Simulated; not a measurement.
# Cs_Mg in MgO (Fm-3m), charge −1, part 2 of 2

Aim: the structure, spin and electronic states of Cs_Mg in MgO (Fm-3m) with charge −1. The model is a cell of 54 host atoms with 1 Mg taken out and 1 Cs put in.

Plane-wave PAW DFT, r2SCAN; relaxation and single points of a defect supercell at fixed charge in a uniform background.

So far: Starting point; Relaxing the atoms, r2SCAN.

**3. Single point**

Level of this step: plane-wave PAW DFT, r2SCAN; single point of a charged defect supercell on the structure relaxed with r2SCAN; PAW set soft_1.

Defect states can disperse in a cell of this size, so the energy is taken again at a 2×2×2 shifted mesh, on the relaxed structure. This run also reports how far each state near the gap is spread.

The sampling is now a 2×2×2 shifted mesh.

Contents of qm1.point/input.yaml:

```yaml
crystal:
  checkpoint: "../qm1.relax.run"
  host: checkpoint
total_charge: -1
basis:
  ecutwfc: 500
  xc_grid: 2
hamiltonian:
  xc: r2scan
  pseudopotentials: { kind: paw, paw: { folder: soft_1 } }
kpoints:
  mp_grid: { grid: [2, 2, 2], shift: [0.5, 0.5, 0.5] }
scf:
  occupations: { method: fermi_dirac, width: 0.01 }
  max_iter: 80
output:
  forces: true
  eigenvalues: true
  charged_corrections:
    epsilon: 3.24
    static_epsilon: 10.37
    defect_position: [0.666667, 0.666667, 0.333333]
  eigenstates: { localisation: true }
  populations: true
  band_densities: [{ bands: [v1, v1] }, { bands: [c1, c1] }]
  write_density: true
  write_potential: true
  volumetric_format: npy
checkpoint:
  read: "../qm1.relax.run"
  write: "../qm1.point.run"
  compress: false
  write_wavefunctions: false
  write_every: 100000
```

Run with:

```bash
$ dft run input.yaml --threads 4 --pin off --max-ram 7536MiB --backend cpu --events-out ev --progress --plain --runs-dir out
```

Numbers of over 12 decimals in the logs are rounded to 6 here.

What it wrote:

```text
[...]
crystal.checkpoint: the structure is that of <dir>, a `relax` run, at its step 7: its result, under r2scan at a charge of -1 e; 54 atoms read, 0 with a starting moment; crystal.structure_sha256 for this input is
[...]
Crystal: 54 atoms, lattice volume = 502.776 Å³
Basis set: ecut = 500 eV, 12675 PW (Γ), exchange–correlation on 144×144×144 points (8 copies of the dense FFT grid, shifted against one another)
Bands: 270, of which v1, the nominal top of the filled ones, is band 216 counted from 1 (215 counted from 0)
Symmetry: 1 space group operations
[...]
k-points: 4 of 8 (time reversal used)
[...]
Stability of the state it starts from, as read at its close in the unpolarized treatment: not read negative (Ritz values of 1 − χ₀K, real part plus size of imaginary part, from 0.93 to 1.2, by its mixing steps under no symmetry)
[...]
SCF iter   6: F=-71191.988377 eV  HF=-71191.988377 eV  |F-HF|=3.32e-8  |Δ(HF+E_count)|=   2.02e-7  Δρ=4.76e-6  dr2=7.14e-8  dr2_τ=1.20e-8  ethr=2.31e-11  ⟨swp⟩=11.8  Hψ=7770  notcnv=0
SCF 1 converged in 6 iterations: F = -71191.988377 eV  dr2 = 7.14e-8
[...]
SCF converged after 6 iterations
Free energy (F): -71191.988377 eV
[...]
Internal energy: -71191.988377 eV  (E = F + TS)
E sigma→0 (E₀):  -71191.988377 eV
Fermi energy:    12.003966 eV
[...]
--- Forces (eV/Å), atoms counted from 1 ---
  atom   1  Mg    -0.00227622    -0.00008062     0.00101150
  atom   2  O      0.00016863    -0.00176358     0.00654602
  [... 12 atoms left out ...]
  atom  15  Mg     0.00288330     0.00250918    -0.00244888
  [... 12 atoms left out ...]
  atom  28  O     -0.02302101    -0.02757288    -0.03054288
  [... 3 atoms left out ...]
  atom  32  O     -0.02153067    -0.03487869    -0.02041087
  [... 1 atom left out ...]
  atom  34  O      0.02843085     0.01064422     0.01872930
  [... 4 atoms left out ...]
  atom  39  Mg     0.00071530     0.00346154    -0.00151152
  [... 4 atoms left out ...]
  atom  44  O     -0.03295293    -0.02433845    -0.01744172
  [... 1 atom left out ...]
  atom  46  O      0.01488310     0.02903781     0.02002469
  [... 3 atoms left out ...]
  atom  50  O      0.01389873     0.01371457     0.03273260
  atom  51  Cs     0.00665495     0.01026541    -0.00329745
  [... 1 atom left out ...]
  atom  53  Mg     0.00149932     0.00307644     0.00286008
  [... 1 atom left out ...]
  max |Σ_I F_I| component: 1.70e-2 eV/Å
--- Charged-cell corrections in eV (Makov–Payne, q = -1.000 e, ε = 3.240 of the electrons, 10.370 with the ions) ---
[...]
E_corr1          = +0.807157  (monopole, q²α_M/2εL)
  F Makov-Payne    = n/a  (the rows are of the electrons' constant alone; dft place-levels tells what screens the charge)
[...]
--- Band table (eV) ---
[...]
[... further k-points left out ...]
--- Löwdin populations: 54 sites ---
  site symbol       q [e]
     0     Mg      8.4321
     1      O      7.4331
  [... 12 atoms left out ...]
    14     Mg      8.4400
  [... 12 atoms left out ...]
    27      O      7.4333
  [... 3 atoms left out ...]
    31      O      7.4335
  [... 1 atom left out ...]
    33      O      7.4333
  [... 4 atoms left out ...]
    38     Mg      8.4400
  [... 4 atoms left out ...]
    43      O      7.4334
  [... 1 atom left out ...]
    45      O      7.4333
  [... 3 atoms left out ...]
    49      O      7.4334
    50     Cs      8.0303
  [... 1 atom left out ...]
    52     Mg      8.4399
  [... 1 atom left out ...]
  spilling = 0.009130 (of n_electrons = 432.000000)
--- Band densities, each state counted as filled ---
  window                                       electrons  max residual (eV)  cut levels
  bands: [v1, v1]                               2.000000             3.4e-9           1
  bands: [c1, c1]                               2.000000             7.6e-5           0
```

Run time: 65 s. Hardware: 4 threads of Arm Neoverse V2, shared host; peak memory 3.4 GiB.

The column dr2 measures how far the density is from self-consistency, as an energy; F and HF (Harris–Foulkes) agree once it is small.

Under r2SCAN at a 2×2×2 shifted mesh the largest force component on this structure is 0.03 eV/Å.

From eigenstates.tsv, first k-point; energies on the run's zero. The participation number counts the atoms that a state is spread over, of 54; bands count from 0.

| spin | band | energy (eV) | occupation | participation | largest share on | share |
| --- | --- | --- | --- | --- | --- | --- |
| both | 210 | 8.030 | 2.00 | 17.8 | O32 | 0.09 |
| both | 211 | 8.223 | 2.00 | 24.4 | O44 | 0.07 |
| both | 212 | 8.223 | 2.00 | 24.4 | O50 | 0.07 |
| both | 213 | 9.265 | 2.00 | 8.3 | Cs51 | 0.21 |
| both | 214 | 9.471 | 2.00 | 7.0 | O44 | 0.21 |
| both | 215 | 9.472 | 2.00 | 7.0 | Cs51 | 0.20 |
| both | 216 | 14.419 | 0.00 | 52.6 | O6 | 0.03 |
| both | 217 | 16.111 | 0.00 | 22.1 | Cs51 | 0.16 |
| both | 218 | 16.369 | 0.00 | 9.8 | Cs51 | 0.27 |
| both | 219 | 16.369 | 0.00 | 9.8 | Cs51 | 0.27 |
| both | 220 | 16.397 | 0.00 | 41.8 | Cs51 | 0.08 |

Under r2SCAN at the first k-point of a 2×2×2 shifted mesh, the highest filled state is spread over 7 of 54 atoms, and the lowest empty one, 4.95 eV above it, is spread over 53 of 54 atoms.

Valence electrons by atom (Löwdin), nearest atoms first, with the excess over far atoms of the same element, which can also hold differences between inequivalent host sites (the log counts sites from 0):

| atom | distance from the centre (Å) | electrons | excess |
| --- | --- | --- | --- |
| Cs51 | 0.01 | 8.030 | - |
| O34 | 2.41 | 7.433 | 0.000 |
| O46 | 2.41 | 7.433 | 0.000 |
| O50 | 2.41 | 7.433 | 0.000 |
| O28 | 2.42 | 7.433 | 0.000 |
| O32 | 2.42 | 7.433 | 0.000 |
| O44 | 2.42 | 7.433 | 0.000 |
| Mg39 | 3.00 | 8.440 | 0.004 |

Smooth density of the highest filled band in the ac plane at fractional y = 0.667, through the centre, with atoms of Mg and Cs within 0.45 Å of it.

Values in units of 1e-2 Å⁻³, 13 rows by 16 columns, each cell a mean:
```
0.0 0.0 0.0 0.0 0.0 0.0 0.0 0.0 0.0 0.0 0.0 0.0 0.0 0.0 0.0 0.0
0.0 0.0 0.0 0.0 0.0 0.0 0.0 0.0 0.0 0.0 0.0 0.0 0.0 0.0 0.0 0.0
0.0 0.0 0.0 0.0 0.0 0.0 0.0 0.0 0.0 0.0 0.0 0.0 0.0 0.0 0.0 0.0
0.0 0.0 0.0 0.0 0.0 0.0 0.0 0.0 0.0 0.0 0.0 0.0 0.0 0.0 0.0 0.0
0.0 0.0 0.0 0.0 0.0 0.0 0.0 0.0 0.0 0.0 0.0 0.0 0.0 0.0 0.0 0.0
0.0 0.0 0.0 0.0 0.0 0.0 0.0 0.0 0.1 0.1 0.0 0.0 0.0 0.0 0.0 0.0
0.0 0.0 0.0 0.0 0.0 0.0 0.0 0.1 0.8 2.0 2.2 0.7 0.1 0.0 0.0 0.0
0.0 0.0 0.0 0.0 0.0 0.0 0.0 0.2 2.6 5.5 6.7 8.2 2.0 0.1 0.0 0.0
0.0 0.0 0.0 0.0 0.0 0.0 0.0 0.1 2.4 8.5 0.6 4.5 7.1 1.0 0.0 0.0
0.0 0.0 0.0 0.0 0.0 0.0 0.0 0.0 0.3 4.3 9.0 5.5 5.2 1.5 0.1 0.0
0.0 0.0 0.0 0.0 0.0 0.0 0.0 0.0 0.1 0.2 1.5 2.8 1.9 0.6 0.1 0.1
0.0 0.0 0.0 0.0 0.0 0.0 0.0 0.0 0.0 0.0 0.0 0.1 0.1 0.1 0.0 0.0
0.0 0.0 0.0 0.0 0.0 0.0 0.0 0.0 0.0 0.0 0.0 0.0 0.0 0.0 0.0 0.0
```
Columns run along a (8.9 Å), rows up along c (8.9 Å). Atoms in or near the plane, at fractional coordinates: Mg at (0.00, 0.00), Mg at (0.00, 0.33), Mg at (0.00, 0.67), Mg at (0.33, 0.00), Mg at (0.33, 0.33), Mg at (0.33, 0.67), Mg at (0.67, 0.00), Cs at (0.67, 0.33), Mg at (0.67, 0.67).

Smooth density of the lowest empty band in the ac plane at fractional y = 0.667, through the centre, with atoms of Mg and Cs within 0.45 Å of it.

Ten steps, logarithmic in the rise over the least value, from '_' (-0.66 × 1e-3 Å⁻³) to '@' (6.41 × 1e-3 Å⁻³), each cell a mean:
```
@@%%%%@@@@@@@@%%@@%%%%@@@@@@@@%%%%@@%%%%@@%%@@%%%%
%%%%@@@@@@@@@@@@%%%%%%@@@@@@@@@@%%%%%%%%@@%%%%%%%%
@@@@@@@@@@@@@@@@@@@@@@@@@@@@@@@@@@@@@@@@@@%%%%%%@@
@@@@@@@@@@@@@@@@@@@@@@@@@@@@@@@@@@@@@@@@@@@@%%%%@@
@@@@@@@@@@@@@@@@@@@@%%%%@@@@@@@@@@@@@@@@@@@@@@@@@@
@@@@@@@@@@@@@@%%%%%%%%%%%%@@@@%%@@@@@@@@@@@@@@%%%%
%%@@@@@@@@@@%%%%%%%%%%%%%%@@%%%%%%%%@@@@@@@@@@%%%%
@@%%@@@@@@@@%%%%@@%%%%@@@@@@%%%%@@@@%%@@@@@@@@%%@@
@@%%%%@@@@@@%%%%%%%%%%@@@@@@@@%%%%%%%%%%@@%%@@%%%%
%%%%%%@@%%%%%%%%%%%%%%@@@@%%%%@@@@%%%%@@@@%%%%%%%%
@@@@@@@@@@%%%%%%@@@@@@%%%%%%%%%%@@@@@@@@@@%%%%%%@@
@@@@@@@@@@%%%%%%@@@@@@%%##****##%%@@@@@@@@@@%%%%%%
@@@@@@@@@@@@@@@@@@@@%%%%**********##%%@@@@@@@@@@@@
%%@@@@@@@@@@%%%%%%@@@@%%****%%%%%%**##%%@@@@@@%%%%
%%%%@@@@@@@@%%%%%%%%@@%%##**%%%%%%%%####%%@@@@%%%%
@@%%@@@@@@@@%%%%@@%%@@@@%%**##%%__**%%**##@@@@%%%%
%%%%%%@@@@@@@@%%%%%%%%@@@@##**%%##**%%%%**##@@@@%%
%%%%%%@@@@@@@@@@%%%%%%@@@@@@##**##%%@@%%**##%%@@@@
@@%%@@@@@@@@@@@@@@%%@@@@@@@@%%##**######****%%%%@@
@@%%%%@@@@@@@@@@@@%%%%@@@@@@@@@@%%##******##%%%%@@
@@%%%%%%@@@@@@@@@@%%%%%%@@@@@@@@@@%%######%%%%@@@@
%%%%%%%%@@@@@@%%@@@@%%%%%%@@@@@@@@@@@@%%%%%%@@%%%%
%%%%%%%%@@@@%%%%%%%%@@%%%%@@%%%%%%%%@@@@@@@@@@%%%%
@@%%%%@@@@@@%%%%@@%%%%@@@@@@%%%%@@@@%%@@@@@@@@%%%%
```
Columns run along a (8.9 Å), rows up along c (8.9 Å). Atoms in or near the plane, at fractional coordinates: Mg at (0.00, 0.00), Mg at (0.00, 0.33), Mg at (0.00, 0.67), Mg at (0.33, 0.00), Mg at (0.33, 0.33), Mg at (0.33, 0.67), Mg at (0.67, 0.00), Cs at (0.67, 0.33), Mg at (0.67, 0.67).

Electrostatic potential energy in the ac plane at fractional y = 0.667, through the centre, with atoms of Mg and Cs within 0.45 Å of it. With pseudopotentials it is smooth inside the atoms' cores, unlike the true potential.

Ten even steps from '_' (-76 eV) to '@' (12 eV), each cell a mean:
```
__..**@@@@@@%%++____++%%@@@@@@**..__--%%@@@@@@%%--
++==##@@@@@@@@%%**==**%%@@@@@@@@**==++%%@@@@@@@@%%
@@%%%%@@@@@@@@@@@@%%%%@@@@@@@@@@@@%%%%@@@@@@@@@@@@
@@@@@@@@@@@@@@@@@@@@@@@@@@@@@@@@@@@@@@@@@@@@@@@@@@
@@@@@@@@@@@@@@@@@@@@@@@@@@@@@@@@@@@@@@@@@@@@@@@@@@
%%@@@@@@@@@@##**##@@@@@@@@@@%%####%%@@@@@@@@@@####
--##@@@@@@@@++::::**@@@@@@@@##--..==%%@@@@@@%%++::
__--%%@@@@@@**..__..##@@@@@@%%--____++@@@@@@%%++__
__..**@@@@@@%%++..__++%%@@@@@@**::__--%%@@@@@@%%--
++++##@@@@@@@@%%**++##@@@@@@@@@@##++**%%@@@@@@@@%%
@@%%@@@@@@@@@@@@@@%%%%@@@@@@@@@@@@@@%%@@@@@@@@@@@@
@@@@@@@@@@@@@@@@@@@@@@@@@@@@@@@@@@@@@@@@@@@@@@@@@@
@@@@@@@@@@@@@@@@@@@@@@@@@@@@%%%%%%@@@@@@@@@@@@@@@@
%%@@@@@@@@@@%%##%%@@@@@@@@%%########@@@@@@@@@@####
--##@@@@@@@@**::::**@@@@@@%%##########@@@@@@%%++::
__--%%@@@@@@**..__..##@@@@%%############@@@@%%++__
__..**@@@@@@%%==____++%%@@@@%%##########%%@@@@%%--
++++##@@@@@@@@%%**==**%%@@@@@@%%########%%@@@@@@%%
@@%%@@@@@@@@@@@@@@%%%%@@@@@@@@@@%%######%%@@@@@@@@
@@@@@@@@@@@@@@@@@@@@@@@@@@@@@@@@@@@@@@@@@@@@@@@@@@
@@@@@@@@@@@@@@@@@@@@@@@@@@@@@@@@@@@@@@@@@@@@@@@@@@
%%@@@@@@@@@@%%##%%@@@@@@@@@@%%####%%@@@@@@@@@@####
==##@@@@@@@@**::::**@@@@@@@@##--::++%%@@@@@@%%++::
__--%%@@@@@@**..__..##@@@@@@%%::____++@@@@@@@@++__
```
Columns run along a (8.9 Å; values clipped at the 3rd and 97th percentile), rows up along c (8.9 Å). Atoms in or near the plane, at fractional coordinates: Mg at (0.00, 0.00), Mg at (0.00, 0.33), Mg at (0.00, 0.67), Mg at (0.33, 0.00), Mg at (0.33, 0.33), Mg at (0.33, 0.67), Mg at (0.67, 0.00), Cs at (0.67, 0.33), Mg at (0.67, 0.67).

From the caveats of place-levels on the r2SCAN run of this state at a 2×2×2 shifted mesh, each cut to its opening words:

- charge −1: it parts from the run at its places by a charge that spreads by about 1.5 Å along one vector (1.3 Å or more is wide), by its potential at epsilon 3.24, taken [...]
- charge −1: its alignment with the host at atomic sites is doubtful: the cell is too small to show whether the defect's potential has decayed: take a larger one

**4. What came out**

| Item | Value |
| --- | --- |
| charge | −1 |
| total moment | none, the run has no spin polarisation |
| energy gained in the first finished relaxation of this state as set up | 9.29 eV, from the randomly displaced start |
| largest displacement from the ideal sites | 0.32 Å |
| neighbours of Cs51 | O 2.41, O 2.42, O 2.42, O 2.42, O 2.42, O 2.42 Å |
| move of Cs51 off its site | 0.00 Å |
| highest filled state at the first k-point | spread over 7 of 54 atoms |
| lowest empty state at the first k-point | 4.95 eV above it, spread over 53 of 54 atoms |

**Reading.** At charge −1 the cell relaxes by 9.29 eV from its start (a figure that depends in part on that start) in its first finished relaxation; after the last one (r2SCAN) atoms stand up to 0.32 Å from the ideal sites; at the first k-point the highest filled state is spread over 7 of 54 atoms and the lowest empty one lies 4.95 eV above it. place-levels (r2SCAN) holds charge −1 at 0 μB, and puts (0/−1) at 1.66 eV above the valence top, with a gap of 5.68 eV. The energy fell by 9.288 eV from the randomly displaced start; against the sites as typed, O32 ends farthest off, by 0.32 Å, once the mean shift is taken out. Against a neutral run at the same places, place-levels reads the difference in charge as wide (1.49 Å where it is widest against the cell, wide from 1.26 Å); the carrier so read can be that of either run. Keep in mind: the images are only 8.9 Å apart; r2SCAN makes the gap too small and tends to spread out bound carriers; spin–orbit coupling, which can matter with heavy atoms, is left out.

[Logs are printed without paths, hosts, clocks, repeated set-up lines and the standing remarks that a program may print on its own settings, such as how far it seeks lower states.]

[Hosts, paths, dates, database ids (printed as entryN), source tags and the programs' standing remarks are cut or masked in the printed files.]

[A defect's name tells the site on which it was built; relaxed atoms can leave that site.]

[For some hosts the program warned that the k-mesh of the response run may be too coarse for force constants and the static dielectric constant; such warnings are not shown here.]
